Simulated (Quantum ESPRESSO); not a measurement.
# Germanium: pressure against volume, fitted and tested on a withheld row

System: Germanium, 2 Ge in the cell, space group Fd-3m. From the study “Germanium (Fd-3m): phonon deformation potentials, worked out”.

Method: DFT LDA, scalar-relativistic, plane waves, PseudoDojo norm-conserving pseudopotentials (Quantum ESPRESSO 7.5). Settings shared by all rows: cutoff 86 Ry, 8×8×8 k-mesh, fixed occupations, SCF threshold 1.00e-12 Ry.

Each row is one run; the cell is scaled evenly and the fractional positions agree within 0.0002.

Computed values, one withheld (times on 4 MPI ranks of Arm Neoverse V2, shared host):

```
volume (Å³/atom)  pressure (GPa)  time
          20.858           5.180  15 s
          21.523               ?  16 s
          22.189          -0.008  16 s
          22.855          -2.001  15 s
           23.52          -3.676  16 s
```

Fit the rows given and predict the pressure at volume = 21.523 Å³/atom.

**Law.** The bulk modulus is B = −dP/d ln V, and it changes with volume, so the pressure is fitted as a parabola in u = ln(V/22.189). In symbols, P = c0 + c1 u + c2 u², with pressure in GPa.

**Fit.** Least squares on 4 rows gives c0 = -8.2081e-4, c1 = -73.0676 and c2 = 172.427.

```
volume (Å³/atom)          u  computed      fit  computed − fit
          20.858  -0.061859     5.180   5.1789          0.0011
          22.189          0    -0.008  -0.0008         -0.0072
          22.855   0.029573    -2.001  -2.0109          0.0099
           23.52   0.058254    -3.676  -3.6722         -0.0038
```

At V = 22.189, where u = 0, the slope gives B = −dP/d ln V = 73.1 GPa. The fit crosses zero pressure at u = -1.1e-5, V = 22.19 Å³/atom.

**Prediction.** At volume = 21.523 Å³/atom, u = -0.030475, so the law predicts 2.3860 GPa. The computed value is 2.363 GPa, 0.0230 below the prediction (1.0 % of it). The row lies between fitted rows, so this is an interpolation.

[Host names and launcher messages were left out of these logs when they were recorded.]

[Logs are printed without paths, hosts, clocks, repeated set-up lines and the standing remarks that a program may print on its own settings, such as how far it seeks lower states.]

[Hosts, paths, dates, database ids (printed as entryN), source tags and the programs' standing remarks are cut or masked in the printed files.]
